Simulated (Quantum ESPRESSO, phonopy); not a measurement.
# BeS: pressure against volume, fitted and tested on a withheld row

The database entry behind the starting cell differs from later determinations by our own check (0.1 to 0.3 % short, probably kX units), so it need not match the best structure at ambient conditions.

System: BeS, 1 Be and 1 S in the cell, space group F-43m. From the study “BeS (F-43m): phonons against volume”.

Method: DFT PBE, scalar-relativistic, plane waves, GBRV ultrasoft pseudopotentials (Quantum ESPRESSO 7.5). Settings shared by all rows: cutoff 45 Ry. The q-mesh is coarse, and the expansion can converge slowly with it.

The table, with one value held back:

```tsv
volume (Å³/atom)	pressure (GPa)
14.066	3.008
14.283	1.453
14.501	?
14.718	-1.341
14.936	-2.593
15.226	-4.130
```

**Question.** Fit the rows given and predict the pressure at volume = 14.501 Å³/atom.

**Law.** The bulk modulus is B = −dP/d ln V, and it changes with volume, so the pressure is fitted as a parabola in u = ln(V/14.718). In symbols, P = c0 + c1 u + c2 u², with pressure in GPa.

**Fit.** Least squares on 5 rows gives c0 = -1.34044, c1 = -88.0396 and c2 = 173.74.

```tsv
volume (Å³/atom)	u	computed	fit	computed − fit
14.066	-0.045311	3.008	3.0054	0.0026
14.283	-0.030001	1.453	1.4572	-0.0042
14.718	0	-1.341	-1.3404	-0.0006
14.936	0.014703	-2.593	-2.5973	0.0043
15.226	0.033933	-4.130	-4.1279	-0.0021
```

At V = 14.718, where u = 0, the slope gives B = −dP/d ln V = 88 GPa. The fit crosses zero pressure at u = -0.0148, V = 14.5 Å³/atom.

**Prediction.** At volume = 14.501 Å³/atom, u = -0.014854, so the law predicts 0.0056 GPa. The computed value is 0.006 GPa, within one unit of its last digit of the prediction. The row lies between fitted rows, so this is an interpolation. The miss is of the size of the rounding of the printed values.

Wall times in the study that this comes from, which may hold more runs than are used here (PBE, BeS, cutoff 45 Ry), on shared hosts:

| program | run | atoms | k-mesh | supercell | hardware | runs | wall time |
| --- | --- | --- | --- | --- | --- | --- | --- |
| Quantum ESPRESSO's pw.x | SCF | 2 | 6×6×6 | – | 4 MPI ranks of Arm Neoverse V1 | 1 | 1.9 s |
| Quantum ESPRESSO's pw.x | cell relaxation | 2 | 8×8×8 | – | 4 MPI ranks of Arm Neoverse V1 | 1 | 9.6 s |
| Quantum ESPRESSO's pw.x | SCF | 2 | 8×8×8 | – | 4 MPI ranks of Arm Neoverse V1 | 6 | 3 to 3.2 s each |
| Quantum ESPRESSO's ph.x | phonons by linear response | 2 | 8×8×8 | – | 4 MPI ranks of Arm Neoverse V1 | 6 | 35 to 37 s each |
| Quantum ESPRESSO's pw.x | SCF | 16 in the unit cell | 3×3×3 | 2×2×2 | 2 MPI ranks of Arm Neoverse V1 | 7 | 85 s to 1.8 min each |

Each time is that of one step. Some steps read the files of earlier runs, which need not all be listed here.

[Logs are printed without paths, hosts, clocks, repeated set-up lines and the standing remarks that a program may print on its own settings, such as how far it seeks lower states.]

[Hosts, paths, dates, database ids (printed as entryN), source tags and the programs' standing remarks are cut or masked in the printed files.]

[A step with changed settings may run another functional than the one named; its input shows which.]
